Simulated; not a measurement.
**S_O in SnO2 (P4_2/mnm), charge 0**

Wanted: the geometry of S_O at charge 0 in SnO2 (P4_2/mnm), and the states that it brings. We take a cell of 72 host atoms with 1 O taken out and 1 S put in.

Program: an electronic-structure code. Level of theory: plane-wave PAW DFT, r2SCAN; relaxation and single points of a defect supercell. Results are calculated unless marked as measured.

### Step 1. The starting structure

The cell holds 72 atoms: 24 Sn, 47 O and 1 S. Its edges and angles: a = 9.516 Å, b = 9.516 Å, c = 9.602 Å, α = 90.0°, β = 90.0°, γ = 90.0°. It derives from SnO2 (space group P4_2/mnm). Nearest the centre at fractional (0.403, 0.597, 0.500): S28 at 0.00 Å, Sn25 at 2.06 Å, Sn62 at 2.07 Å, Sn68 at 2.07 Å, O45 at 2.61 Å, O65 at 2.92 Å, O71 at 2.92 Å, O30 at 2.92 Å.

Known beforehand: the electronic dielectric constant, (4.60, 4.60, 4.91), and the static one, (13.48, 13.48, 10.42), from a response run on this crystal (DFPT, PBEsol) at that run's own cell.

The cell's shortest repeat is 9.5 Å.

### Step 2. Relaxing the atoms, r2SCAN

Each atom starts 0.05 Å or so off its site in a random direction: a symmetric start keeps its symmetry, and would miss off-centre moves and Jahn–Teller distortions. Forces are taken at one point at (¼, ¼, ¼).

File q0.relax/input.yaml:

```yaml
crystal:
  lattice:
    - [9.51550307, 0.0, 0.0]
    - [0.0, 9.51550307, 0.0]
    - [0.0, 0.0, 9.60204439]
  atoms:
    - { symbol: Sn, position: [0.25, 0.25, 0.16666667] }
    - { symbol: Sn, position: [0.0, 0.0, 0.0] }
    - { symbol: O, position: [0.09702862, 0.40297138, 0.16666667] }
    - { symbol: O, position: [0.40297138, 0.09702862, 0.16666667] }
    - { symbol: O, position: [0.15297138, 0.15297138, 0.0] }
    - { symbol: O, position: [0.34702862, 0.34702862, 0.0] }
    - { symbol: Sn, position: [0.25, 0.25, 0.5] }
    - { symbol: Sn, position: [0.0, 0.0, 0.33333333] }
    - { symbol: O, position: [0.09702862, 0.40297138, 0.5] }
    - { symbol: O, position: [0.40297138, 0.09702862, 0.5] }
    - { symbol: O, position: [0.15297138, 0.15297138, 0.33333333] }
    - { symbol: O, position: [0.34702862, 0.34702862, 0.33333333] }
    - { symbol: Sn, position: [0.25, 0.25, 0.83333333] }
    - { symbol: Sn, position: [0.0, 0.0, 0.66666667] }
    - { symbol: O, position: [0.09702862, 0.40297138, 0.83333333] }
    - { symbol: O, position: [0.40297138, 0.09702862, 0.83333333] }
    - { symbol: O, position: [0.15297138, 0.15297138, 0.66666667] }
    - { symbol: O, position: [0.34702862, 0.34702862, 0.66666667] }
    - { symbol: Sn, position: [0.25, 0.75, 0.16666667] }
    - { symbol: Sn, position: [0.0, 0.5, 0.0] }
    - { symbol: O, position: [0.09702862, 0.90297138, 0.16666667] }
    - { symbol: O, position: [0.40297138, 0.59702862, 0.16666667] }
    - { symbol: O, position: [0.15297138, 0.65297138, 0.0] }
    - { symbol: O, position: [0.34702862, 0.84702862, 0.0] }
    - { symbol: Sn, position: [0.25, 0.75, 0.5] }
    - { symbol: Sn, position: [0.0, 0.5, 0.33333333] }
    - { symbol: O, position: [0.09702862, 0.90297138, 0.5] }
    - { symbol: S, position: [0.40297138, 0.59702862, 0.5] }
    - { symbol: O, position: [0.15297138, 0.65297138, 0.33333333] }
    - { symbol: O, position: [0.34702862, 0.84702862, 0.33333333] }
    - { symbol: Sn, position: [0.25, 0.75, 0.83333333] }
    - { symbol: Sn, position: [0.0, 0.5, 0.66666667] }
    - { symbol: O, position: [0.09702862, 0.90297138, 0.83333333] }
    - { symbol: O, position: [0.40297138, 0.59702862, 0.83333333] }
    - { symbol: O, position: [0.15297138, 0.65297138, 0.66666667] }
    - { symbol: O, position: [0.34702862, 0.84702862, 0.66666667] }
    - { symbol: Sn, position: [0.75, 0.25, 0.16666667] }
    - { symbol: Sn, position: [0.5, 0.0, 0.0] }
    - { symbol: O, position: [0.59702862, 0.40297138, 0.16666667] }
    - { symbol: O, position: [0.90297138, 0.09702862, 0.16666667] }
    - { symbol: O, position: [0.65297138, 0.15297138, 0.0] }
    - { symbol: O, position: [0.84702862, 0.34702862, 0.0] }
    - { symbol: Sn, position: [0.75, 0.25, 0.5] }
    - { symbol: Sn, position: [0.5, 0.0, 0.33333333] }
    - { symbol: O, position: [0.59702862, 0.40297138, 0.5] }
    - { symbol: O, position: [0.90297138, 0.09702862, 0.5] }
    - { symbol: O, position: [0.65297138, 0.15297138, 0.33333333] }
    - { symbol: O, position: [0.84702862, 0.34702862, 0.33333333] }
    - { symbol: Sn, position: [0.75, 0.25, 0.83333333] }
    - { symbol: Sn, position: [0.5, 0.0, 0.66666667] }
    - { symbol: O, position: [0.59702862, 0.40297138, 0.83333333] }
    - { symbol: O, position: [0.90297138, 0.09702862, 0.83333333] }
    - { symbol: O, position: [0.65297138, 0.15297138, 0.66666667] }
    - { symbol: O, position: [0.84702862, 0.34702862, 0.66666667] }
    - { symbol: Sn, position: [0.75, 0.75, 0.16666667] }
    - { symbol: Sn, position: [0.5, 0.5, 0.0] }
    - { symbol: O, position: [0.59702862, 0.90297138, 0.16666667] }
    - { symbol: O, position: [0.90297138, 0.59702862, 0.16666667] }
    - { symbol: O, position: [0.65297138, 0.65297138, 0.0] }
    - { symbol: O, position: [0.84702862, 0.84702862, 0.0] }
    - { symbol: Sn, position: [0.75, 0.75, 0.5] }
    - { symbol: Sn, position: [0.5, 0.5, 0.33333333] }
    - { symbol: O, position: [0.59702862, 0.90297138, 0.5] }
    - { symbol: O, position: [0.90297138, 0.59702862, 0.5] }
    - { symbol: O, position: [0.65297138, 0.65297138, 0.33333333] }
    - { symbol: O, position: [0.84702862, 0.84702862, 0.33333333] }
    - { symbol: Sn, position: [0.75, 0.75, 0.83333333] }
    - { symbol: Sn, position: [0.5, 0.5, 0.66666667] }
    - { symbol: O, position: [0.59702862, 0.90297138, 0.83333333] }
    - { symbol: O, position: [0.90297138, 0.59702862, 0.83333333] }
    - { symbol: O, position: [0.65297138, 0.65297138, 0.66666667] }
    - { symbol: O, position: [0.84702862, 0.84702862, 0.66666667] }
  host:
    repeats: [2, 2, 3]
    atoms:
      - { symbol: Sn, position: [0.5, 0.5, 0.5] }
      - { symbol: Sn, position: [0.0, 0.0, 0.0] }
      - { symbol: O, position: [0.19405723, 0.80594277, 0.5] }
      - { symbol: O, position: [0.80594277, 0.19405723, 0.5] }
      - { symbol: O, position: [0.30594277, 0.30594277, 0.0] }
      - { symbol: O, position: [0.69405723, 0.69405723, 0.0] }
basis:
  ecutwfc: 500
  xc_grid: 2
hamiltonian:
  xc: r2scan
  pseudopotentials: { kind: paw, paw: { folder: soft_1 } }
kpoints:
  mp_grid: { grid: [1, 1, 1], shift: [0.25, 0.25, 0.25] }
scf:
  occupations: { method: fixed }
  max_iter: 80
output:
  forces: true
  charged_corrections:
    epsilon: [4.6, 4.6, 4.91]
    static_epsilon: [13.48, 13.48, 10.42]
    defect_position: [0.402971, 0.597029, 0.5]
relax:
  f_tol: 0.02
  max_steps: 80
  random_displacement: { amplitude: 0.05, seed: 6218 }
checkpoint:
  write: "../q0.relax.run"
  compress: false
  write_wavefunctions: true
  write_every: 100000
```

Command:

```sh
> dft run input.yaml --threads 4 --pin off --max-ram 15073MiB --backend cpu --events-out ev --progress --plain --runs-dir out
```

Numbers of over 12 decimals in the logs are rounded to 6 here.

The program printed:

```text
[... repeated set-up lines and file paths are left out, and long positions are rounded to six places ...]
Engine: dft, aarch64-unknown-linux-gnu
Pseudopotentials: kind: paw
Pseudopotential: Sn, paw, valence charge 14, recommended cutoff 500 eV (meta_gga), soft_1/Sn.paw
Pseudopotential: O, paw, valence charge 6, recommended cutoff 500 eV (meta_gga), soft_1/O.paw
Pseudopotential: S, paw, valence charge 6, recommended cutoff 500 eV (meta_gga), soft_1/S.paw
Functional definition: r2SCAN
  parameter k0 = 0.174
  parameter k1 = 0.065
  parameter a1 = 4.9479
  exchange = r2scan_x(k0 = k0, k1 = k1, a1 = a1)
  correlation = r2scan_c
Crystal: 72 atoms, lattice volume = 869.415 Å³
Basis set: ecut = 500 eV, 22119 PW (Γ), exchange–correlation on 144×144×144 points (8 copies of the dense FFT grid, shifted against one another)
Bands: 384, of which v1, the nominal top of the filled ones, is band 312 counted from 1 (311 counted from 0)
Symmetry: 1 space group operations
k-points: 1
Non-local potential: Sn, projectors of the file, l = 0: 2, l = 1: 2, l = 2: 2, l = 3: 1
Non-local potential: O, projectors of the file, l = 0: 2, l = 1: 2, l = 2: 1
Non-local potential: S, projectors of the file, l = 0: 2, l = 1: 2, l = 2: 1
PAW form: soft (Blöchl's): semilocal exchange-correlation on the pseudo side does not see the compensation charge
PAW frozen core: Sn, regenerated for the run's functional (the file was generated under x = pbe(κ = 0.804, μ = 0.219515), c = pbe(β = 0.066725))
PAW frozen core: O, regenerated for the run's functional (the file was generated under x = pbe(κ = 0.804, μ = 0.219515), c = pbe(β = 0.066725))
PAW frozen core: S, regenerated for the run's functional (the file was generated under x = pbe(κ = 0.804, μ = 0.219515), c = pbe(β = 0.066725))
PAW one-centre angular grid: Sn, 590 points (default); XC on 160 Gauss nodes
PAW one-centre angular grid: O, 302 points (default); XC on 160 Gauss nodes
PAW one-centre angular grid: S, 302 points (default); XC on 160 Gauss nodes
Initial density: superposition of atomic densities (chi_scale 0.1, normalization cell, long waves kept (reshape's long-wave potential 0.33 eV rms))
Initial wavefunctions: pseudopotential atomic-orbital guess
Functional: x = r2scan, c = r2scan; τ floored in thin density (d = 2e-4 eV/Å³)
SCF iter   1: F=—  HF=-172565.110397 eV  |F-HF|=—  |Δ(HF+E_count)|=         —  Δρ=8.29e-2  dr2=5.02e1  dr2_τ=6.18e0  ethr=3.10e-3  ⟨swp⟩=5.0  Hψ=1462  notcnv=0  defer=68
preconditioner: auto → Resta (q_TF=auto, 2.582 Å⁻¹)  ε∞=3.2  [insulator: Δε(μ)=3.078 eV  Ē_g=21.033 eV  n_scr=250 (ndim 8)  ℏωp=31.5 eV  f_vac=0.000  ε∞_Penn≈3.2]
SCF iter   2: F=—  HF=-172560.017643 eV  |F-HF|=—  |Δ(HF+E_count)|=    5.09e0  Δρ=4.08e-2  dr2=8.64e0  dr2_τ=7.47e-1  ethr=3.10e-3  ⟨swp⟩=3.0  Hψ=613  notcnv=0  defer=69
SCF iter   3: F=—  HF=-172561.371007 eV  |F-HF|=—  |Δ(HF+E_count)|=    1.35e0  Δρ=1.29e-2  dr2=1.21e0  dr2_τ=1.00e-1  ethr=1.38e-3  ⟨swp⟩=3.0  Hψ=634  notcnv=0  defer=70
SCF iter   4: F=—  HF=-172561.453061 eV  |F-HF|=—  |Δ(HF+E_count)|=   8.21e-2  Δρ=3.05e-3  dr2=4.34e-2  dr2_τ=6.36e-3  ethr=1.94e-4  ⟨swp⟩=3.0  Hψ=733  notcnv=0  defer=69
SCF iter   5: F=—  HF=-172561.471427 eV  |F-HF|=—  |Δ(HF+E_count)|=   1.84e-2  Δρ=8.17e-4  dr2=3.88e-3  dr2_τ=5.14e-4  ethr=6.96e-6  ⟨swp⟩=2.0  Hψ=471  notcnv=0  defer=70
SCF iter   6: F=—  HF=-172561.473206 eV  |F-HF|=—  |Δ(HF+E_count)|=   1.78e-3  Δρ=4.21e-4  dr2=1.12e-3  dr2_τ=1.42e-4  ethr=6.21e-7  ⟨swp⟩=2.0  Hψ=567  notcnv=0  defer=70
SCF iter   7: F=—  HF=-172561.473171 eV  |F-HF|=—  |Δ(HF+E_count)|=   3.46e-5  Δρ=9.62e-5  dr2=6.50e-5  dr2_τ=5.32e-6  ethr=1.80e-7  ⟨swp⟩=2.0  Hψ=479  notcnv=0  defer=70
SCF iter   8: F=-172561.473188 eV  HF=-172561.473191 eV  |F-HF|=3.13e-6  |Δ(HF+E_count)|=   1.98e-5  Δρ=3.32e-5  dr2=7.78e-6  dr2_τ=6.82e-7  ethr=1.60e-9  ⟨swp⟩=5.0  Hψ=1274  notcnv=0
SCF 1 converged in 8 iterations: F = -172561.473188 eV  dr2 = 7.78e-6
  greatest PAW one-centre occupation: 0.996 electrons in one spin orbital (limit 2), on the Sn atom at site 43 (counted from 0), in its partial waves of l = 2
relax step   1: F+E_penalty+E_count = -172561.47318769 eV  Δ(F+E_penalty+E_count) = +0.000e0 eV  max|allowed force component| = 8.666e0 eV/Å  Δτ_max = 0.0000 Å  (8 SCF iters, dr2 threshold 1.00e-5 eV, accepted)
[... the SCF cycles and remarks between the steps are left out from here to the last step ...]
relax step   2: F+E_penalty+E_count = -172564.86515982 eV  Δ(F+E_penalty+E_count) = -3.392e0 eV  max|allowed force component| = 1.581e0 eV/Å  Δτ_max = 0.1949 Å  (6 SCF iters, dr2 threshold 1.00e-4 eV, accepted)
relax step   3: F+E_penalty+E_count = -172566.10153916 eV  Δ(F+E_penalty+E_count) = -1.236e0 eV  max|allowed force component| = 4.053e-1 eV/Å  Δτ_max = 0.1645 Å  (7 SCF iters, dr2 threshold 1.00e-4 eV, accepted)
relax step   4: F+E_penalty+E_count = -172566.13922120 eV  Δ(F+E_penalty+E_count) = -3.768e-2 eV  max|allowed force component| = 3.217e-1 eV/Å  Δτ_max = 0.1480 Å  (6 SCF iters, dr2 threshold 1.03e-5 eV, accepted)
relax step   5: F+E_penalty+E_count = -172566.18365265 eV  Δ(F+E_penalty+E_count) = -4.443e-2 eV  max|allowed force component| = 1.338e-1 eV/Å  Δτ_max = 0.2000 Å  (7 SCF iters, dr2 threshold 6.80e-6 eV, accepted)
relax step   6: F+E_penalty+E_count = -172566.19030241 eV  Δ(F+E_penalty+E_count) = -6.650e-3 eV  max|allowed force component| = 3.481e-2 eV/Å  Δτ_max = 0.0559 Å  (6 SCF iters, dr2 threshold 3.10e-6 eV, accepted)
SCF iter   1: F=—  HF=-172566.189122 eV  |F-HF|=—  |Δ(HF+E_count)|=         —  Δρ=3.54e-4  dr2=4.86e-4  dr2_τ=5.93e-3  ethr=5.31e-7  ⟨swp⟩=5.0  Hψ=860  notcnv=0  defer=70
SCF iter   2: F=—  HF=-172566.189539 eV  |F-HF|=—  |Δ(HF+E_count)|=   4.17e-4  Δρ=1.69e-4  dr2=1.16e-4  dr2_τ=8.16e-6  ethr=7.78e-8  ⟨swp⟩=2.0  Hψ=728  notcnv=0  defer=70
SCF iter   3: F=—  HF=-172566.189548 eV  |F-HF|=—  |Δ(HF+E_count)|=   8.87e-6  Δρ=5.26e-5  dr2=1.58e-5  dr2_τ=2.26e-6  ethr=1.86e-8  ⟨swp⟩=2.0  Hψ=628  notcnv=0  defer=68
SCF iter   4: F=—  HF=-172566.190630 eV  |F-HF|=—  |Δ(HF+E_count)|=   1.08e-3  Δρ=2.65e-5  dr2=4.45e-6  dr2_τ=6.14e-7  ethr=2.53e-9  ⟨swp⟩=2.0  Hψ=621  notcnv=0  defer=68
SCF iter   5: F=—  HF=-172566.190630 eV  |F-HF|=—  |Δ(HF+E_count)|=   1.51e-7  Δρ=5.86e-6  dr2=2.48e-7  dr2_τ=2.55e-8  ethr=7.14e-10  ⟨swp⟩=2.0  Hψ=503  notcnv=0  defer=68
SCF iter   6: F=-172566.190630 eV  HF=-172566.190630 eV  |F-HF|=3.49e-10  |Δ(HF+E_count)|=   1.09e-7  Δρ=2.28e-6  dr2=3.19e-8  dr2_τ=3.71e-9  ethr=1.60e-11  ⟨swp⟩=5.0  Hψ=1341  notcnv=0
SCF 7 converged in 6 iterations: F = -172566.190630 eV  dr2 = 3.19e-8
relax step   7: F+E_penalty+E_count = -172566.19063000 eV  Δ(F+E_penalty+E_count) = -3.276e-4 eV  max|allowed force component| = 1.137e-2 eV/Å  Δτ_max = 0.0054 Å  (6 SCF iters, accepted)
NSCF: frozen V_eff on 1 k-points
the band table was solved once a step of the walk had ended and its energy, with any forces and stress, was formed, with the checks that follow a solve (1662 applications of the Hamiltonian). They found nothing against the state; [...]
iter 1 solved again at ethr=5.09e-12 eV; its pass at ethr=3.10e-3 eV (dr2=3.18e-8 eV) is discarded
SCF iter   1: F=—  HF=-172566.190630 eV  |F-HF|=—  |Δ(HF+E_count)|=         —  Δρ=2.28e-6  dr2=3.19e-8  dr2_τ=3.71e-9  ethr=5.09e-12  ⟨swp⟩=1.0  Hψ=1067  notcnv=0
SCF iter   2: F=-172566.190630 eV  HF=-172566.190630 eV  |F-HF|=4.45e-9  |Δ(HF+E_count)|=   7.07e-9  Δρ=1.05e-6  dr2=6.71e-9  dr2_τ=7.58e-10  ethr=5.09e-12  ⟨swp⟩=4.0  Hψ=960  notcnv=0
SCF 8 converged in 2 iterations: F = -172566.190630 eV  dr2 = 6.71e-9
NSCF: frozen V_eff on 1 k-points
the band table was solved once a step of the walk had ended and its energy, with any forces and stress, was formed, with the checks that follow a solve (1196 applications of the Hamiltonian). They found nothing against the state; [...]
SCF converged after 2 iterations
Free energy (F): -172566.190630 eV
Harris-Foulkes:  -172566.190630 eV  (|F-HF|=4.45e-9)
Internal energy: -172566.190630 eV  (E = F + TS)
E sigma→0 (E₀):  -172566.190630 eV
Fermi energy:    9.437488 eV
--- Per-component energies (eV) ---
  E_band       = -1828.325407
  E_kinetic    = 12211.232341
  E_local      = -38110.372087  (includes V_loc(G=0)·N_el)
  E_nonlocal   = 5961.185631
  E_hartree    = 17450.843554
  E_xc         = -6174.298145
  E_vxc        = -6905.866126  (∫ρ·V_xc dr)
  E_paw        = -113976.790286  (= ΣΔE_a)
  E_vpaw       = -10317.045299  (= ΣTr[D̂ρ^β])
  E_aug_tail   = 0.014831  (compensation charges beyond the density's cutoff)
  E_vtau       = 430.838404  (kinetic-family band-sum trace: ∫τ·v_τ [+ j·A + Jᵃ·Aᵃ] dr)
  E_ewald      = -49944.043179
  E_core_change = 16.036709  (= ΣΔE_core)
  E_smearing   = -0.000000  (= −TS)
  E_closure    = -0.000000  (closes the sum)
  Σ components = -172566.190630   (vs F -172566.190630, Δ=0.00e0)
--- Forces (eV/Å), atoms counted from 1 ---
  atom   1  Sn    -0.00043608     0.00076900     0.00084121
  atom   2  Sn    -0.00187321    -0.00168727     0.00002856
  [... 22 atoms left out ...]
  atom  25  Sn    -0.00665420    -0.00082649    -0.00021871
  [... 2 atoms left out ...]
  atom  28  S      0.00674757    -0.01136416     0.00101056
  atom  29  O     -0.00094440     0.00222306    -0.00331187
  [... 5 atoms left out ...]
  atom  35  O     -0.00052172     0.00231476     0.00307813
  atom  36  O      0.00015423    -0.00221419    -0.00278038
  [... 8 atoms left out ...]
  atom  45  O      0.00083517    -0.00139833    -0.00032444
  [... 16 atoms left out ...]
  atom  62  Sn    -0.00171809    -0.00013374     0.00724223
  [... 2 atoms left out ...]
  atom  65  O      0.00018692     0.00084415     0.00040484
  [... 2 atoms left out ...]
  atom  68  Sn    -0.00167316     0.00052815    -0.00684446
  [... 2 atoms left out ...]
  atom  71  O      0.00058897     0.00109852    -0.00022747
  [... 1 atom left out ...]
  max |Σ_I F_I| component: 1.10e-3 eV/Å
--- Band table (eV) ---
  k-point 0: bands = ["-12.7674", "-12.6150", "-12.5383", "-12.4956", [... 376 left out ...] "20.8780", "20.9780", "21.0217", "21.0525"]
--- Relaxed structure (7 steps of the walk, 7 accepted, 0 SCFs on fresh bases) ---
  F+E_penalty+E_count = -172566.19063000 eV   max|allowed force component| = 1.137e-2 eV/Å
  atoms:
    - { symbol: Sn, position: [0.251365, 0.247090, 0.165980] }
    - { symbol: Sn, position: [0.002670, -0.002337, 4.120254730645442e-5] }
    [... 22 atoms left out ...]
    - { symbol: Sn, position: [0.234641, 0.775691, 0.500030] }
    [... 2 atoms left out ...]
    - { symbol: S, position: [0.364860, 0.571041, 0.500028] }
    - { symbol: O, position: [0.139322, 0.667064, 0.331222] }
    [... 5 atoms left out ...]
    - { symbol: O, position: [0.139141, 0.667268, 0.668888] }
    - { symbol: O, position: [0.343179, 0.853827, 0.668738] }
    [... 8 atoms left out ...]
    - { symbol: O, position: [0.606747, 0.401157, 0.500011] }
    [... 16 atoms left out ...]
    - { symbol: Sn, position: [0.513984, 0.488935, 0.324236] }
    [... 2 atoms left out ...]
    - { symbol: O, position: [0.657010, 0.650746, 0.332367] }
    [... 2 atoms left out ...]
    - { symbol: Sn, position: [0.513959, 0.488808, 0.675812] }
    [... 2 atoms left out ...]
    - { symbol: O, position: [0.656978, 0.650701, 0.667712] }
    [... 1 atom left out ...]
```

Elapsed: 3 min, on 4 threads of Arm Neoverse V2, shared host; peak memory 2.7 GiB.

Step by step:

| step | energy less that of the first step (eV) | largest force component (eV/Å) |
| --- | --- | --- |
| 1 | 0.0000 | 8.6662 |
| 2 | -3.3920 | 1.5810 |
| 3 | -4.6284 | 0.4053 |
| 4 | -4.6660 | 0.3217 |
| 5 | -4.7105 | 0.1338 |
| 6 | -4.7171 | 0.0348 |
| 7 | -4.7174 | 0.0114 |

The atoms that moved most (Å, from the sites as typed, ahead of the random displacement, the mean shift of all atoms taken out):

| atom | dx | dy | dz | length |
| --- | --- | --- | --- | --- |
| S28 | -0.366 | -0.243 | 0.000 | 0.440 |
| Sn25 | -0.150 | 0.249 | 0.000 | 0.290 |
| O18 | 0.121 | -0.156 | 0.049 | 0.203 |
| O12 | 0.119 | -0.152 | -0.049 | 0.199 |
| O35 | -0.135 | 0.140 | 0.021 | 0.196 |
| O29 | -0.133 | 0.138 | -0.021 | 0.193 |
| Sn68 | 0.129 | -0.102 | 0.087 | 0.187 |
| Sn62 | 0.130 | -0.101 | -0.088 | 0.186 |

The largest force component ends at 0.0114 eV/Å, within the tolerance of 0.02 eV/Å. The energy fell by 4.72 eV, counted from the randomly displaced start.

Neighbours of S28 at the end:

| atom | distance (Å) |
| --- | --- |
| Sn25 | 2.308 |
| Sn62 | 2.339 |
| Sn68 | 2.340 |
| O45 | 2.813 |
| O12 | 2.821 |
| O18 | 2.824 |
| O29 | 2.840 |
| O35 | 2.843 |

(Part 1 of 2 ends here.)

[Logs are printed without paths, hosts, clocks, repeated set-up lines and the standing remarks that a program may print on its own settings, such as how far it seeks lower states.]

[Hosts, paths, dates, database ids (printed as entryN), source tags and the programs' standing remarks are cut or masked in the printed files.]

[A defect's name tells the site on which it was built; relaxed atoms can leave that site.]

[For some hosts the program warned that the k-mesh of the response run may be too coarse for force constants and the static dielectric constant; such warnings are not shown here.]
